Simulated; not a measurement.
# The substitutional impurity Be_Si in SiO2 (P3_121) at charge −2

How does the lattice of SiO2 (P3_121) respond to Be_Si at charge −2, and which states lie at the filling edge? The model is a cell of 72 host atoms with 1 Si taken out and 1 Be put in.

Main program and level: unnamed code; plane-wave PAW DFT, r2SCAN; relaxation and single points of a defect supercell at fixed charge in a uniform background.

**1. Set-up**

The cell holds 72 atoms: 23 Si, 48 O and 1 Be. Cell: a = 9.842 Å, b = 9.842 Å, c = 10.833 Å, α = 90.0°, β = 90.0°, γ = 120.0°. It derives from SiO2 (space group P3_121). Nearest the centre at fractional (0.266, 0.266, 0.500): Be10 at 0.00 Å, O9 at 1.61 Å, O14 at 1.61 Å, O16 at 1.62 Å, O4 at 1.62 Å, Si30 at 3.06 Å, Si38 at 3.06 Å, Si12 at 3.06 Å. The cell carries charge −2.

Screening for the image-charge correction: ε∞ = (2.49, 2.49, 2.52), ε0 = (4.64, 4.64, 4.86), computed on the host (DFPT, PBEsol, on the r2SCAN cell), and a cell off the functional's own equilibrium shifts the ionic part.

The cell's shortest repeat is 9.8 Å.

**2. Relaxing the atoms, r2SCAN**

Each atom starts 0.05 Å or so off its site in a random direction: a symmetric start keeps its symmetry, and would miss off-centre moves and Jahn–Teller distortions. Forces are taken at one point at (¼, ¼, ¼). The cell holds 2 electrons more than the neutral one, with a uniform background that keeps it neutral on the whole.

Input file qm2.relax/input.yaml:

```yaml
crystal:
  lattice:
    - [9.84220413, 0.0, 0.0]
    - [-4.92110207, 8.52359881, 0.0]
    - [0.0, 0.0, 10.83306953]
  atoms:
    - { symbol: Si, position: [0.26551436, 0.26551436, 0.0] }
    - { symbol: Si, position: [0.0, 0.23448564, 0.33333333] }
    - { symbol: Si, position: [0.23448564, 0.0, 0.16666667] }
    - { symbol: O, position: [0.13451903, 0.2066065, 0.39229212] }
    - { symbol: O, position: [0.2933935, 0.42791253, 0.05895878] }
    - { symbol: O, position: [0.07208747, 0.36548097, 0.22562545] }
    - { symbol: O, position: [0.2066065, 0.13451903, 0.10770788] }
    - { symbol: O, position: [0.36548097, 0.07208747, 0.27437455] }
    - { symbol: O, position: [0.42791253, 0.2933935, 0.44104122] }
    - { symbol: Be, position: [0.26551436, 0.26551436, 0.5] }
    - { symbol: Si, position: [0.0, 0.23448564, 0.83333333] }
    - { symbol: Si, position: [0.23448564, 0.0, 0.66666667] }
    - { symbol: O, position: [0.13451903, 0.2066065, 0.89229212] }
    - { symbol: O, position: [0.2933935, 0.42791253, 0.55895878] }
    - { symbol: O, position: [0.07208747, 0.36548097, 0.72562545] }
    - { symbol: O, position: [0.2066065, 0.13451903, 0.60770788] }
    - { symbol: O, position: [0.36548097, 0.07208747, 0.77437455] }
    - { symbol: O, position: [0.42791253, 0.2933935, 0.94104122] }
    - { symbol: Si, position: [0.26551436, 0.76551436, 0.0] }
    - { symbol: Si, position: [0.0, 0.73448564, 0.33333333] }
    - { symbol: Si, position: [0.23448564, 0.5, 0.16666667] }
    - { symbol: O, position: [0.13451903, 0.7066065, 0.39229212] }
    - { symbol: O, position: [0.2933935, 0.92791253, 0.05895878] }
    - { symbol: O, position: [0.07208747, 0.86548097, 0.22562545] }
    - { symbol: O, position: [0.2066065, 0.63451903, 0.10770788] }
    - { symbol: O, position: [0.36548097, 0.57208747, 0.27437455] }
    - { symbol: O, position: [0.42791253, 0.7933935, 0.44104122] }
    - { symbol: Si, position: [0.26551436, 0.76551436, 0.5] }
    - { symbol: Si, position: [0.0, 0.73448564, 0.83333333] }
    - { symbol: Si, position: [0.23448564, 0.5, 0.66666667] }
    - { symbol: O, position: [0.13451903, 0.7066065, 0.89229212] }
    - { symbol: O, position: [0.2933935, 0.92791253, 0.55895878] }
    - { symbol: O, position: [0.07208747, 0.86548097, 0.72562545] }
    - { symbol: O, position: [0.2066065, 0.63451903, 0.60770788] }
    - { symbol: O, position: [0.36548097, 0.57208747, 0.77437455] }
    - { symbol: O, position: [0.42791253, 0.7933935, 0.94104122] }
    - { symbol: Si, position: [0.76551436, 0.26551436, 0.0] }
    - { symbol: Si, position: [0.5, 0.23448564, 0.33333333] }
    - { symbol: Si, position: [0.73448564, 0.0, 0.16666667] }
    - { symbol: O, position: [0.63451903, 0.2066065, 0.39229212] }
    - { symbol: O, position: [0.7933935, 0.42791253, 0.05895878] }
    - { symbol: O, position: [0.57208747, 0.36548097, 0.22562545] }
    - { symbol: O, position: [0.7066065, 0.13451903, 0.10770788] }
    - { symbol: O, position: [0.86548097, 0.07208747, 0.27437455] }
    - { symbol: O, position: [0.92791253, 0.2933935, 0.44104122] }
    - { symbol: Si, position: [0.76551436, 0.26551436, 0.5] }
    - { symbol: Si, position: [0.5, 0.23448564, 0.83333333] }
    - { symbol: Si, position: [0.73448564, 0.0, 0.66666667] }
    - { symbol: O, position: [0.63451903, 0.2066065, 0.89229212] }
    - { symbol: O, position: [0.7933935, 0.42791253, 0.55895878] }
    - { symbol: O, position: [0.57208747, 0.36548097, 0.72562545] }
    - { symbol: O, position: [0.7066065, 0.13451903, 0.60770788] }
    - { symbol: O, position: [0.86548097, 0.07208747, 0.77437455] }
    - { symbol: O, position: [0.92791253, 0.2933935, 0.94104122] }
    - { symbol: Si, position: [0.76551436, 0.76551436, 0.0] }
    - { symbol: Si, position: [0.5, 0.73448564, 0.33333333] }
    - { symbol: Si, position: [0.73448564, 0.5, 0.16666667] }
    - { symbol: O, position: [0.63451903, 0.7066065, 0.39229212] }
    - { symbol: O, position: [0.7933935, 0.92791253, 0.05895878] }
    - { symbol: O, position: [0.57208747, 0.86548097, 0.22562545] }
    - { symbol: O, position: [0.7066065, 0.63451903, 0.10770788] }
    - { symbol: O, position: [0.86548097, 0.57208747, 0.27437455] }
    - { symbol: O, position: [0.92791253, 0.7933935, 0.44104122] }
    - { symbol: Si, position: [0.76551436, 0.76551436, 0.5] }
    - { symbol: Si, position: [0.5, 0.73448564, 0.83333333] }
    - { symbol: Si, position: [0.73448564, 0.5, 0.66666667] }
    - { symbol: O, position: [0.63451903, 0.7066065, 0.89229212] }
    - { symbol: O, position: [0.7933935, 0.92791253, 0.55895878] }
    - { symbol: O, position: [0.57208747, 0.86548097, 0.72562545] }
    - { symbol: O, position: [0.7066065, 0.63451903, 0.60770788] }
    - { symbol: O, position: [0.86548097, 0.57208747, 0.77437455] }
    - { symbol: O, position: [0.92791253, 0.7933935, 0.94104122] }
  host:
    repeats: [2, 2, 2]
    atoms:
      - { symbol: Si, position: [0.53102872, 0.53102872, 0.0] }
      - { symbol: Si, position: [0.0, 0.46897128, 0.66666667] }
      # ... 7 more atoms of the perfect host
total_charge: -2
basis:
  ecutwfc: 500
  xc_grid: 2
hamiltonian:
  xc: r2scan
  pseudopotentials: { kind: paw, paw: { folder: soft_1 } }
kpoints:
  mp_grid: { grid: [1, 1, 1], shift: [0.25, 0.25, 0.25] }
scf:
  occupations: { method: fixed }
  max_iter: 100
output:
  forces: true
  charged_corrections:
    epsilon: [2.49, 2.49, 2.52]
    static_epsilon: [4.64, 4.64, 4.86]
    defect_position: [0.265514, 0.265514, 0.5]
relax:
  f_tol: 0.02
  max_steps: 80
  random_displacement: { amplitude: 0.05, seed: 5764 }
checkpoint:
  write: "../qm2.relax.run"
  compress: false
  write_wavefunctions: true
  write_every: 100000
```

On the command line:

```sh
> dft run input.yaml --threads 4 --pin off --max-ram 15073MiB --backend cpu --events-out ev --progress --plain --runs-dir out
```

Numbers of over 12 decimals in the logs are rounded to 6 here.

The program printed:

```text
[... repeated set-up lines and file paths are left out, and long positions are rounded to six places ...]
Engine: dft, aarch64-unknown-linux-gnu
Pseudopotentials: kind: paw
Pseudopotential: Si, paw, valence charge 4, recommended cutoff 500 eV (meta_gga), soft_1/Si.paw
Pseudopotential: O, paw, valence charge 6, recommended cutoff 500 eV (meta_gga), soft_1/O.paw
Pseudopotential: Be, paw, valence charge 2, recommended cutoff 500 eV (meta_gga), soft_1/Be.paw
Functional definition: r2SCAN
  parameter k0 = 0.174
  parameter k1 = 0.065
  parameter a1 = 4.9479
  exchange = r2scan_x(k0 = k0, k1 = k1, a1 = a1)
  correlation = r2scan_c
Crystal: 72 atoms, lattice volume = 908.797 Å³
Basis set: ecut = 500 eV, 23025 PW (Γ), exchange–correlation on 144×144×160 points (8 copies of the dense FFT grid, shifted against one another)
Bands: 264, of which v1, the nominal top of the filled ones, is band 192 counted from 1 (191 counted from 0)
Symmetry: 1 space group operations
k-points: 1
Non-local potential: Si, projectors of the file, l = 0: 2, l = 1: 2, l = 2: 1
Non-local potential: O, projectors of the file, l = 0: 2, l = 1: 2, l = 2: 1
Non-local potential: Be, projectors of the file, l = 0: 2, l = 1: 2, l = 2: 1
PAW form: soft (Blöchl's): semilocal exchange-correlation on the pseudo side does not see the compensation charge
PAW frozen core: Si, regenerated for the run's functional (the file was generated under x = pbe(κ = 0.804, μ = 0.219515), c = pbe(β = 0.066725))
PAW frozen core: O, regenerated for the run's functional (the file was generated under x = pbe(κ = 0.804, μ = 0.219515), c = pbe(β = 0.066725))
PAW frozen core: Be, regenerated for the run's functional (the file was generated under x = pbe(κ = 0.804, μ = 0.219515), c = pbe(β = 0.066725))
PAW one-centre angular grid: Si, 302 points (default); XC on 160 Gauss nodes
PAW one-centre angular grid: O, 302 points (default); XC on 160 Gauss nodes
PAW one-centre angular grid: Be, 302 points (default); XC on 224 Gauss nodes
Initial density: superposition of atomic densities (chi_scale 0.1, normalization cell, long waves kept (reshape's long-wave potential 0.13 eV rms))
Initial wavefunctions: pseudopotential atomic-orbital guess
Functional: x = r2scan, c = r2scan; τ floored in thin density (d = 2e-4 eV/Å³)
SCF iter   1: F=—  HF=-42183.867805 eV  |F-HF|=—  |Δ(HF+E_count)|=         —  Δρ=1.21e-1  dr2=1.30e2  dr2_τ=1.54e1  ethr=3.10e-3  ⟨swp⟩=5.0  Hψ=860  notcnv=0  defer=69
preconditioner: auto → Resta (q_TF=auto, 2.363 Å⁻¹)  ε∞=2.6  [insulator: Δε(μ)=7.329 eV  Ē_g=19.073 eV  n_scr=212 (ndim 8)  ℏωp=24.1 eV  f_vac=0.005  ε∞_Penn≈2.6]
SCF iter   2: F=—  HF=-42156.057089 eV  |F-HF|=—  |Δ(HF+E_count)|=    2.78e1  Δρ=4.37e-2  dr2=9.34e0  dr2_τ=2.64e0  ethr=3.10e-3  ⟨swp⟩=3.0  Hψ=616  notcnv=0  defer=68
SCF iter   3: F=—  HF=-42158.531062 eV  |F-HF|=—  |Δ(HF+E_count)|=    2.47e0  Δρ=2.10e-2  dr2=2.44e0  dr2_τ=1.61e-1  ethr=2.43e-3  ⟨swp⟩=2.0  Hψ=276  notcnv=0  defer=69
SCF iter   4: F=—  HF=-42158.922135 eV  |F-HF|=—  |Δ(HF+E_count)|=   3.91e-1  Δρ=3.09e-3  dr2=6.53e-2  dr2_τ=8.59e-3  ethr=6.36e-4  ⟨swp⟩=4.0  Hψ=393  notcnv=0  defer=70
SCF iter   5: F=—  HF=-42158.925776 eV  |F-HF|=—  |Δ(HF+E_count)|=   3.64e-3  Δρ=1.42e-3  dr2=1.29e-2  dr2_τ=1.87e-3  ethr=1.70e-5  ⟨swp⟩=3.0  Hψ=424  notcnv=0  defer=70
SCF iter   6: F=—  HF=-42158.927391 eV  |F-HF|=—  |Δ(HF+E_count)|=   1.62e-3  Δρ=3.78e-4  dr2=1.07e-3  dr2_τ=8.81e-5  ethr=3.35e-6  ⟨swp⟩=2.0  Hψ=346  notcnv=0  defer=70
SCF iter   7: F=—  HF=-42158.928636 eV  |F-HF|=—  |Δ(HF+E_count)|=   1.25e-3  Δρ=1.44e-4  dr2=1.50e-4  dr2_τ=1.62e-5  ethr=2.79e-7  ⟨swp⟩=2.0  Hψ=388  notcnv=0  defer=70
SCF iter   8: F=-42158.928654 eV  HF=-42158.928651 eV  |F-HF|=3.26e-6  |Δ(HF+E_count)|=   1.51e-5  Δρ=3.53e-5  dr2=9.47e-6  dr2_τ=9.63e-7  ethr=2.60e-9  ⟨swp⟩=4.0  Hψ=1004  notcnv=0
SCF 1 converged in 8 iterations: F = -42158.928654 eV  dr2 = 9.47e-6
  greatest PAW one-centre occupation: 0.874 electrons in one spin orbital (limit 2), on the O atom at site 7 (counted from 0), in its partial waves of l = 0
relax step   1: F+E_penalty+E_count = -42158.92865439 eV  Δ(F+E_penalty+E_count) = +0.000e0 eV  max|allowed force component| = 6.166e0 eV/Å  Δτ_max = 0.0000 Å  (8 SCF iters, dr2 threshold 1.00e-5 eV, accepted)
[... the SCF cycles and remarks between the steps are left out from here to the last step ...]
relax step   2: F+E_penalty+E_count = -42161.75189981 eV  Δ(F+E_penalty+E_count) = -2.823e0 eV  max|allowed force component| = 3.845e0 eV/Å  Δτ_max = 0.0661 Å  (6 SCF iters, dr2 threshold 1.00e-4 eV, accepted)
relax step   3: F+E_penalty+E_count = -42163.52137058 eV  Δ(F+E_penalty+E_count) = -1.769e0 eV  max|allowed force component| = 1.106e0 eV/Å  Δτ_max = 0.2000 Å  (7 SCF iters, dr2 threshold 1.00e-4 eV, accepted)
relax step   4: F+E_penalty+E_count = -42163.74810749 eV  Δ(F+E_penalty+E_count) = -2.267e-1 eV  max|allowed force component| = 4.860e-1 eV/Å  Δτ_max = 0.1490 Å  (6 SCF iters, dr2 threshold 1.00e-4 eV, accepted)
relax step   5: F+E_penalty+E_count = -42163.77423291 eV  Δ(F+E_penalty+E_count) = -2.613e-2 eV  max|allowed force component| = 7.889e-2 eV/Å  Δτ_max = 0.0341 Å  (6 SCF iters, dr2 threshold 1.95e-5 eV, accepted)
relax step   6: F+E_penalty+E_count = -42163.77812860 eV  Δ(F+E_penalty+E_count) = -3.896e-3 eV  max|allowed force component| = 3.305e-2 eV/Å  Δτ_max = 0.0101 Å  (7 SCF iters, accepted)
relax step   7: F+E_penalty+E_count = -42163.78288283 eV  Δ(F+E_penalty+E_count) = -4.754e-3 eV  max|allowed force component| = 3.200e-2 eV/Å  Δτ_max = 0.0245 Å  (8 SCF iters, accepted)
SCF iter   1: F=—  HF=-42163.779767 eV  |F-HF|=—  |Δ(HF+E_count)|=         —  Δρ=9.06e-4  dr2=4.82e-3  dr2_τ=7.47e-2  ethr=1.25e-5  ⟨swp⟩=5.0  Hψ=532  notcnv=0  defer=70
SCF iter   2: F=—  HF=-42163.783273 eV  |F-HF|=—  |Δ(HF+E_count)|=   3.51e-3  Δρ=5.56e-4  dr2=1.99e-3  dr2_τ=8.83e-5  ethr=1.25e-6  ⟨swp⟩=2.0  Hψ=462  notcnv=0  defer=70
SCF iter   3: F=—  HF=-42163.782981 eV  |F-HF|=—  |Δ(HF+E_count)|=   2.92e-4  Δρ=2.43e-4  dr2=3.41e-4  dr2_τ=5.52e-5  ethr=5.19e-7  ⟨swp⟩=2.0  Hψ=377  notcnv=0  defer=70
SCF iter   4: F=—  HF=-42163.782943 eV  |F-HF|=—  |Δ(HF+E_count)|=   3.80e-5  Δρ=1.07e-4  dr2=5.55e-5  dr2_τ=5.55e-6  ethr=8.89e-8  ⟨swp⟩=2.0  Hψ=306  notcnv=0  defer=68
SCF iter   5: F=—  HF=-42163.783710 eV  |F-HF|=—  |Δ(HF+E_count)|=   7.67e-4  Δρ=2.85e-5  dr2=6.53e-6  dr2_τ=9.14e-7  ethr=1.45e-8  ⟨swp⟩=2.0  Hψ=370  notcnv=0  defer=68
SCF iter   6: F=—  HF=-42163.783709 eV  |F-HF|=—  |Δ(HF+E_count)|=   1.14e-6  Δρ=8.44e-6  dr2=5.09e-7  dr2_τ=2.84e-8  ethr=1.70e-9  ⟨swp⟩=2.0  Hψ=344  notcnv=0  defer=68
SCF iter   7: F=—  HF=-42163.783709 eV  |F-HF|=—  |Δ(HF+E_count)|=   9.44e-8  Δρ=4.96e-6  dr2=1.65e-7  dr2_τ=1.53e-8  ethr=2.60e-11  ⟨swp⟩=5.0  Hψ=910  notcnv=0
SCF iter   8: F=-42163.783708 eV  HF=-42163.783708 eV  |F-HF|=2.11e-10  |Δ(HF+E_count)|=   3.66e-8  Δρ=6.81e-7  dr2=3.05e-9  dr2_τ=4.94e-10  ethr=2.60e-11  ⟨swp⟩=5.0  Hψ=799  notcnv=0
SCF 8 converged in 8 iterations: F = -42163.783708 eV  dr2 = 3.05e-9
relax step   8: F+E_penalty+E_count = -42163.78370849 eV  Δ(F+E_penalty+E_count) = -8.257e-4 eV  max|allowed force component| = 1.151e-2 eV/Å  Δτ_max = 0.0106 Å  (8 SCF iters, accepted)
NSCF: frozen V_eff on 1 k-points
the band table was solved once a step of the walk had ended and its energy, with any forces and stress, was formed, with the checks that follow a solve (1464 applications of the Hamiltonian). They found nothing against the state; [...]
iter 1 solved again at ethr=1.00e-12 eV; its pass at ethr=3.10e-3 eV (dr2=3.11e-9 eV) is discarded
SCF iter   1: F=—  HF=-42163.783708 eV  |F-HF|=—  |Δ(HF+E_count)|=         —  Δρ=6.80e-7  dr2=3.04e-9  dr2_τ=4.93e-10  ethr=1.00e-12  ⟨swp⟩=2.0  Hψ=926  notcnv=0
SCF iter   2: F=-42163.783708 eV  HF=-42163.783708 eV  |F-HF|=1.24e-10  |Δ(HF+E_count)|=  1.75e-10  Δρ=3.40e-7  dr2=8.64e-10  dr2_τ=6.33e-11  ethr=1.00e-12  ⟨swp⟩=2.0  Hψ=460  notcnv=0
SCF 9 converged in 2 iterations: F = -42163.783708 eV  dr2 = 8.64e-10
NSCF: frozen V_eff on 1 k-points
the band table was solved once a step of the walk had ended and its energy, with any forces and stress, was formed, with the checks that follow a solve (918 applications of the Hamiltonian). They found nothing against the state; [...]
SCF converged after 2 iterations
Free energy (F): -42163.783708 eV
Harris-Foulkes:  -42163.783708 eV  (|F-HF|=1.24e-10)
Internal energy: -42163.783708 eV  (E = F + TS)
E sigma→0 (E₀):  -42163.783708 eV
Fermi energy:    3.530200 eV
--- Per-component energies (eV) ---
  E_band       = -1947.049565
  E_kinetic    = 9396.705503
  E_local      = -23430.302428  (includes V_loc(G=0)·N_el)
  E_nonlocal   = 2979.837632
  E_hartree    = 8602.897210
  E_xc         = -4704.709185
  E_vxc        = -6217.588083  (∫ρ·V_xc dr)
  E_paw        = -19947.317795  (= ΣΔE_a)
  E_vpaw       = -2270.887365  (= ΣTr[D̂ρ^β])
  E_aug_tail   = 0.013639  (compensation charges beyond the density's cutoff)
  E_vtau       = 389.377085  (kinetic-family band-sum trace: ∫τ·v_τ [+ j·A + Jᵃ·Aᵃ] dr)
  E_ewald      = -15057.605121
  E_core_change = -3.303162  (= ΣΔE_core)
  E_smearing   = -0.000000  (= −TS)
  E_closure    = 0.000000  (closes the sum)
  E_deformation_potential = -23.450796  (in the stress; not in F)
  Σ components = -42163.783708   (vs F -42163.783708, Δ=0.00e0)
--- Forces (eV/Å), atoms counted from 1 ---
  atom   1  Si     0.00177248     0.00242257     0.00037661
  atom   2  Si    -0.00719915    -0.00147251     0.00367932
  [... 1 atom left out ...]
  atom   4  O      0.00392952    -0.00271207    -0.00900409
  [... 4 atoms left out ...]
  atom   9  O      0.00241291     0.00219138     0.00040153
  atom  10  Be     0.00632246     0.01152774     0.00111446
  [... 1 atom left out ...]
  atom  12  Si     0.00386207    -0.00749257    -0.00325139
  [... 1 atom left out ...]
  atom  14  O     -0.00002283     0.00251614    -0.00115530
  [... 1 atom left out ...]
  atom  16  O     -0.00333663     0.00089565     0.00862092
  [... 13 atoms left out ...]
  atom  30  Si    -0.00168679    -0.00223289    -0.00134427
  [... 1 atom left out ...]
  atom  32  O      0.00190064    -0.00180234    -0.00115092
  [... 5 atoms left out ...]
  atom  38  Si    -0.00220357    -0.00221888     0.00143877
  [... 34 atoms left out ...]
  max |Σ_I F_I| component: 1.56e-3 eV/Å
--- Charged-cell corrections in eV (Makov–Payne, q = -2.000 e, ε = [4.640, 4.640, 4.860]) ---
  F (periodic)     = -42163.783708  (uncorrected; the corrections below are reported, never added to it)
  E_corr1          = +1.791898  (monopole, q²α_M/2ε̄L, of the cell on which ε is isotropic)
  F Makov-Payne    = -42161.991810  (F + E_corr1; no measured alignment; for a localised charge, not one spread in a band: unchecked)
  no potential alignment in this run, which stands beside a crystal: run the host's input off dft write-host-input, and read the two finished runs by dft place-levels (neither reads a slab, a wire or a sheet, whose cell leaves a vacuum)
--- Band table (eV) ---
  k-point 0: bands = ["-18.5253", "-18.3639", "-18.3378", "-18.2968", [... 256 left out ...] "14.8163", "14.8392", "14.9262", "14.9792"]
--- Relaxed structure (8 steps of the walk, 8 accepted, 0 SCFs on fresh bases) ---
  F+E_penalty+E_count = -42163.78370849 eV   max|allowed force component| = 1.151e-2 eV/Å
  atoms:
    - { symbol: Si, position: [0.263898, 0.263874, 0.000741] }
    - { symbol: Si, position: [0.012699, 0.231650, 0.338660] }
    [... 1 atom left out ...]
    - { symbol: O, position: [0.146903, 0.206022, 0.386735] }
    [... 4 atoms left out ...]
    - { symbol: O, position: [0.438598, 0.295480, 0.452516] }
    - { symbol: Be, position: [0.272289, 0.272298, 0.500668] }
    [... 1 atom left out ...]
    - { symbol: Si, position: [0.231524, 0.012738, 0.662740] }
    [... 1 atom left out ...]
    - { symbol: O, position: [0.295666, 0.438672, 0.548897] }
    [... 1 atom left out ...]
    - { symbol: O, position: [0.205820, 0.146856, 0.614569] }
    [... 13 atoms left out ...]
    - { symbol: Si, position: [0.238424, 0.499136, 0.658352] }
    [... 1 atom left out ...]
    - { symbol: O, position: [0.289535, 0.932008, 0.558311] }
    [... 5 atoms left out ...]
    - { symbol: Si, position: [0.499118, 0.238290, 0.343065] }
    [... 34 atoms left out ...]
```

Wall time 2.6 min (4 threads of Arm Neoverse V1, shared host); peak memory 2.1 GiB; 9.9 min of CPU time.

Relaxation path:

```csv
step,energy less that of the first step (eV),largest force component (eV/Å)
1,0.0000,6.1664
2,-2.8232,3.8446
3,-4.5927,1.1058
4,-4.8195,0.4860
5,-4.8456,0.0789
6,-4.8495,0.0330
7,-4.8542,0.0320
8,-4.8551,0.0115
```

The atoms that moved most (Å, from the sites as typed, ahead of the random displacement, the mean shift of all atoms taken out):

```csv
atom,dx,dy,dz,length
O14,-0.030,0.093,-0.117,0.152
O9,0.095,0.019,0.117,0.152
Si12,-0.091,0.110,-0.050,0.151
Si2,0.139,-0.023,0.050,0.150
O16,-0.068,0.106,0.067,0.143
O4,0.125,-0.004,-0.068,0.142
Si30,0.044,-0.006,-0.098,0.107
Si38,-0.027,0.034,0.098,0.107
```

The largest force component ends at 0.0115 eV/Å, within the tolerance of 0.02 eV/Å. The energy fell by 4.86 eV, counted from the randomly displaced start.

Neighbours of Be10 at the end:

```csv
atom,distance (Å)
O9,1.622
O14,1.622
O4,1.633
O16,1.633
Si12,2.957
Si2,2.957
Si30,2.959
Si38,2.959
```

(Continued in part 2 of 2.)

[Logs are printed without paths, hosts, clocks, repeated set-up lines and the standing remarks that a program may print on its own settings, such as how far it seeks lower states.]

[Hosts, paths, dates, database ids (printed as entryN), source tags and the programs' standing remarks are cut or masked in the printed files.]

[A defect's name tells the site on which it was built; relaxed atoms can leave that site.]

[For some hosts the program warned that the k-mesh of the response run may be too coarse for force constants and the static dielectric constant; such warnings are not shown here.]
